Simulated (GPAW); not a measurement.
# Core-hole calculation of the K K edge in KTaO3 (Pm-3m), part 2 of 2

How does the K K edge of KTaO3 (Pm-3m) move when the bonds are compressed or stretched?

GPAW 26.7.0; X-ray absorption from dipole matrix elements to empty bands, plane-wave PAW revPBE.

So far. Step 8 (Spectrum with FCH, K atom 2): Against the first run the r.m.s. difference is 7 %. The highest intensity below 24 eV goes from 10.9 eV (2.95) to 11.1 eV (2.99). Step 10 (Spectrum with FCH, K atom 2): The scaled spectrum changes by 6 % r.m.s. The highest intensity below 24 eV goes from 10.9 eV (2.95) to 10.7 eV (2.91).

## 12. Spectrum with FCH, K atom 2

Changed against the first core-hole run: volume scale from 1 to 1.06.

The input, xas.py:

```python
import numpy as np
from ase import Atoms
from ase.parallel import parprint, paropen
from gpaw import GPAW, PW, FermiDirac, Mixer, MixerDif, setup_paths
from gpaw.test import gen
setup_paths.insert(0, '.')
gen('K', name='fch1s', xcname='revPBE', corehole=(1, 0, 1), write_xml=True)
from gpaw.mpi import world
world.barrier()

atoms = Atoms('Ta2K2O6',
    cell=[[4.06652182, 0, 4.06652182],
     [0, 4.06652182, 4.06652182],
     [-4.06652182, 0, 4.06652182]],
    scaled_positions=[[0, 0, 0],
     [0.5, 0, 0.5],
     [0.25, 0.5, 0.75],
     [0.75, 0.5, 0.25],
     [0.25, 0, 0.25],
     [0.75, 0, 0.75],
     [0.75, 0.5, 0.75],
     [0.25, 0.5, 0.25],
     [0.25, 0, 0.75],
     [0.75, 0, 0.25]],
    pbc=True)
atoms.calc = calc = GPAW(legacy_gpaw=True, mode=PW(500, force_complex_dtype=True), xc='revPBE', setups={2: 'fch1s'},
    kpts={'size': (4, 4, 4), 'gamma': True}, occupations=FermiDirac(0.02),
    charge=0, mixer=Mixer(0.1, 5, 50), maxiter=150,
    convergence={'density': 0.0001, 'eigenstates': 1e-6}, txt='scf.txt')
energy = atoms.get_potential_energy() + calc.get_reference_energy()
ef = calc.get_fermi_level()
out = dict(energy=energy, fermi=ef, forces=atoms.get_forces().tolist())
parprint(f'all-electron energy {energy:.4f} eV, Fermi level {ef:.4f} eV')
ev = np.array([[calc.get_eigenvalues(k, s) for k in range(len(calc.get_ibz_k_points()))] for s in range(calc.get_number_of_spins())])
out['homo'], out['lumo'], out['counts'] = ev[ev < ef].max(), ev[ev > ef].min(), sorted(set((ev < ef).sum((0, 2)).tolist()))
out['filled'] = (ev[:, 0] < ef).sum(1).tolist()

from ase.units import Ha
from gpaw.xas import dipole_matrix_elements
nb = int(calc.get_number_of_electrons() / 2) + 93
top, nb = nb, nb + 8 + nb // 12
nscf = calc.fixed_density(kpts={'size': (6, 6, 6), 'gamma': True}, nbands=nb,
    convergence={'bands': top, 'eigenstates': 5e-3}, maxiter=60, txt='nscf.txt')
cell = atoms.cell.array
ops = [cell.T @ U.T @ np.linalg.inv(cell.T) for U in nscf.wfs.kd.symmetry.op_scc]
filled = [40]  # bands filled in the ground state, by spin
E = np.arange(-6, 34, 0.1)
fwhm = np.interp(E, [4, 25], [0.9, 3.5])
Y, X, zero, highest = 0, 0, 1e9, 1e9
for spin in range(nscf.get_number_of_spins()):
    wfs = nscf.wfs
    mine = wfs.bd.get_slice()  # this rank's bands
    A = dipole_matrix_elements(wfs.setups[2])
    eps = np.zeros((wfs.kd.nibzkpts, nb))
    d = np.zeros((3, A.shape[1], wfs.kd.nibzkpts, nb), complex)
    for kpt in wfs.kpt_u:
        if kpt.s == spin and 2 in kpt.P_ani:
            eps[kpt.k, mine] = kpt.eps_n * Ha
            d[:, :, kpt.k, mine] = (kpt.weight * wfs.nspins / 2) ** 0.5 * np.inner(A, kpt.P_ani[2])
    world.sum(eps)
    world.sum(d)
    T = np.einsum('amkn,bmkn->abkn', d, d.conj()).real
    T = sum(np.einsum('ai,ijkn,bj->abkn', R, T, R) for R in ops) / len(ops)
    empty = np.ones_like(eps, bool) & (np.arange(nb) >= filled[spin])
    zero, highest = min(zero, eps[empty].min()), min(highest, eps[:, top - 1].min())
    lines = [(eps, T, empty)] if spin == 0 else lines + [(eps, T, empty)]
for eps, T, empty in lines:
    f = np.einsum('aakn->akn', T).reshape(3, -1)
    x = eps.ravel() - zero
    w = np.interp(x, E, fwhm) / 2.35482
    g = np.exp(-0.5 * ((E[:, None] - x) / w) ** 2) / (w * (2 * np.pi) ** 0.5)
    Y = Y + (f * empty.ravel()) @ g.T
    X = X + (f * ~empty.ravel()) @ g.T
out.update(E=E.round(2).tolist(), xas=Y.tolist(), xes=X.tolist(), zero=zero, valid=highest - zero, nk=len(eps), nb=nb)
for i in range(0, len(E), 10):
    parprint(f'{E[i]:7.2f}', *(f'{v:10.3e}' for v in Y[:, i]))
import json
with paropen('out.json', 'w') as f:
    json.dump(out, f)
```

Command:

```console
$ OMP_NUM_THREADS=1 mpirun -n 4 gpaw python xas.py
```

The job ended after 48 s (4 MPI ranks of Arm Neoverse V1, shared host; peak memory 0.34 GiB; 3.2 min of CPU time).

```tsv
E (eV)	first run	this run
-2.0	0.00	0.00
-1.0	0.00	0.00
0.0	0.00	0.00
1.0	0.01	0.01
2.0	0.04	0.05
3.0	0.08	0.07
4.0	0.20	0.25
5.0	0.23	0.25
6.0	0.38	0.41
7.0	1.01	1.27
8.0	2.13	2.41
9.0	1.70	1.73
10.0	2.35	2.57
11.0	2.95	2.80
12.0	2.44	2.41
13.0	2.09	2.02
14.0	1.53	1.12
15.0	0.77	0.53
16.0	0.45	0.42
17.0	0.43	0.45
18.0	0.46	0.47
19.0	0.46	0.45
20.0	0.43	0.47
21.0	0.47	0.64
22.0	0.65	0.91
23.0	0.89	1.10
24.0	1.07	1.20
25.0	1.19	1.26
26.0	1.27	1.25
27.0	1.23	1.07
28.0	1.02	0.83
29.0	0.77	0.68
30.0	0.64	0.70
31.0	0.64	0.91
32.0	0.77	1.39
```

The scaled spectrum changes by 12 % r.m.s. The highest intensity below 24 eV goes from 10.9 eV (2.95) to 10.6 eV (2.88).

The photon energy of the zero moves by +0.04 eV.

## 13. The volumes side by side

```tsv
volume	nearest distance (Å)	shift of the zero (eV)	maximum 1 (eV above own zero)	maximum 2 (eV above own zero)	maximum 3 (eV above own zero)
0.94	2.763	-0.05	8.2	11.3	27.2
0.97	2.792	-0.02	8.2	11.1	26.7
1	2.820	+0.00	8.1	10.9	26.3
1.03	2.848	+0.02	8.0	10.7	25.8
1.06	2.875	+0.04	8.0	10.6	25.4
```

The curves, each shifted by its zero's change so that they share one photon-energy axis, counted from the zero at V × 1:

```tsv
E (eV)	V × 0.94	V × 0.97	V × 1	V × 1.03	V × 1.06
-2.0	0.00	0.00	0.00	0.00	0.00
-1.0	0.00	0.00	0.00	0.00	0.00
0.0	0.00	0.00	0.00	0.00	0.00
1.0	0.01	0.01	0.01	0.01	0.01
2.0	0.03	0.04	0.04	0.04	0.05
3.0	0.09	0.09	0.08	0.08	0.07
4.0	0.18	0.19	0.20	0.22	0.23
5.0	0.21	0.22	0.23	0.24	0.25
6.0	0.32	0.36	0.38	0.39	0.40
7.0	0.84	0.92	1.01	1.10	1.20
8.0	1.84	1.97	2.13	2.28	2.41
9.0	1.60	1.66	1.70	1.72	1.73
10.0	2.09	2.23	2.35	2.45	2.53
11.0	2.97	2.99	2.95	2.88	2.81
12.0	2.68	2.53	2.44	2.41	2.43
13.0	2.08	2.07	2.09	2.09	2.04
14.0	1.72	1.65	1.53	1.36	1.16
15.0	1.10	0.93	0.77	0.64	0.55
16.0	0.59	0.51	0.45	0.43	0.42
17.0	0.44	0.43	0.43	0.43	0.44
18.0	0.44	0.45	0.46	0.47	0.47
19.0	0.46	0.46	0.46	0.46	0.45
20.0	0.45	0.44	0.43	0.44	0.46
21.0	0.42	0.43	0.47	0.53	0.63
22.0	0.46	0.54	0.65	0.77	0.90
23.0	0.63	0.76	0.89	1.01	1.10
24.0	0.84	0.97	1.07	1.15	1.19
25.0	1.03	1.13	1.19	1.23	1.26
26.0	1.18	1.24	1.27	1.27	1.25
27.0	1.27	1.26	1.23	1.16	1.08
28.0	1.21	1.12	1.02	0.92	0.84
29.0	0.98	0.87	0.77	0.71	0.69
30.0	0.74	0.67	0.64	0.64	0.69
31.0	0.60	0.60	0.64	0.72	0.90
32.0	0.59	0.65	0.77	1.00	1.36
```

## 14. Outcome

```
absorber and edge                               : K K, atom 2 of the ground-state input (counted from 1)
surroundings                                    : 12 O at 2.82 Å (cuboctahedral, site symmetry m-3m)
highest intensity below 24 eV                   : 10.9 eV above the zero, height 2.95
photon energy of the zero, with the added terms : 3602.2 eV (raw 3622.0 eV; uncertain by a few eV)
```

What this shows: From V × 0.94 to V × 1.06 the nearest distance grows by 0.113 Å and the zero moves by +0.09 eV. Above their own zero, the maxima move from 8.2 to 8.0 eV, from 11.3 to 10.6 eV and from 27.2 to 25.4 eV. The one highest in energy moves most, in the direction that the rule ΔE·R² ≈ constant for scattering resonances gives. The K K edge of atom 2, with 12 O at 2.82 Å (cuboctahedral, site symmetry m-3m), has its highest intensity of the first 24 eV at 10.9 eV above the zero, near 3613 eV in photon energy (uncertain by a few eV), 3.0 times the mean level of the first 20 eV (Gaussian full width 0.9 eV up to 4 eV, rising linearly to 3.5 eV at 25 eV). The holes are only 5.6 Å apart, so the shape is probably not converged with cell size; no larger cell was run here. The mesh is coarse (0.26 Å⁻¹ between points), so small maxima may be mesh ripples. Lifetime broadening is put in by hand, and intensities beyond about 20 eV depend on it and on the partial waves. The structure is a published determination, not relaxed.

[Logs are printed without paths, hosts, clocks, repeated set-up lines and the standing remarks that a program may print on its own settings, such as how far it seeks lower states.]

[Hosts, paths, dates, database ids (printed as entryN), source tags and the programs' standing remarks are cut or masked in the printed files.]

[Lists of maxima count a maximum above −3 eV only where it reaches 4 % of the highest in the window and stands out from its surroundings by 2 % of it (1.5 % where it reaches 55 %); shoulders and weaker maxima are passed over, and of the rest the first, up to two pre-edge ones and the few strongest are named.]
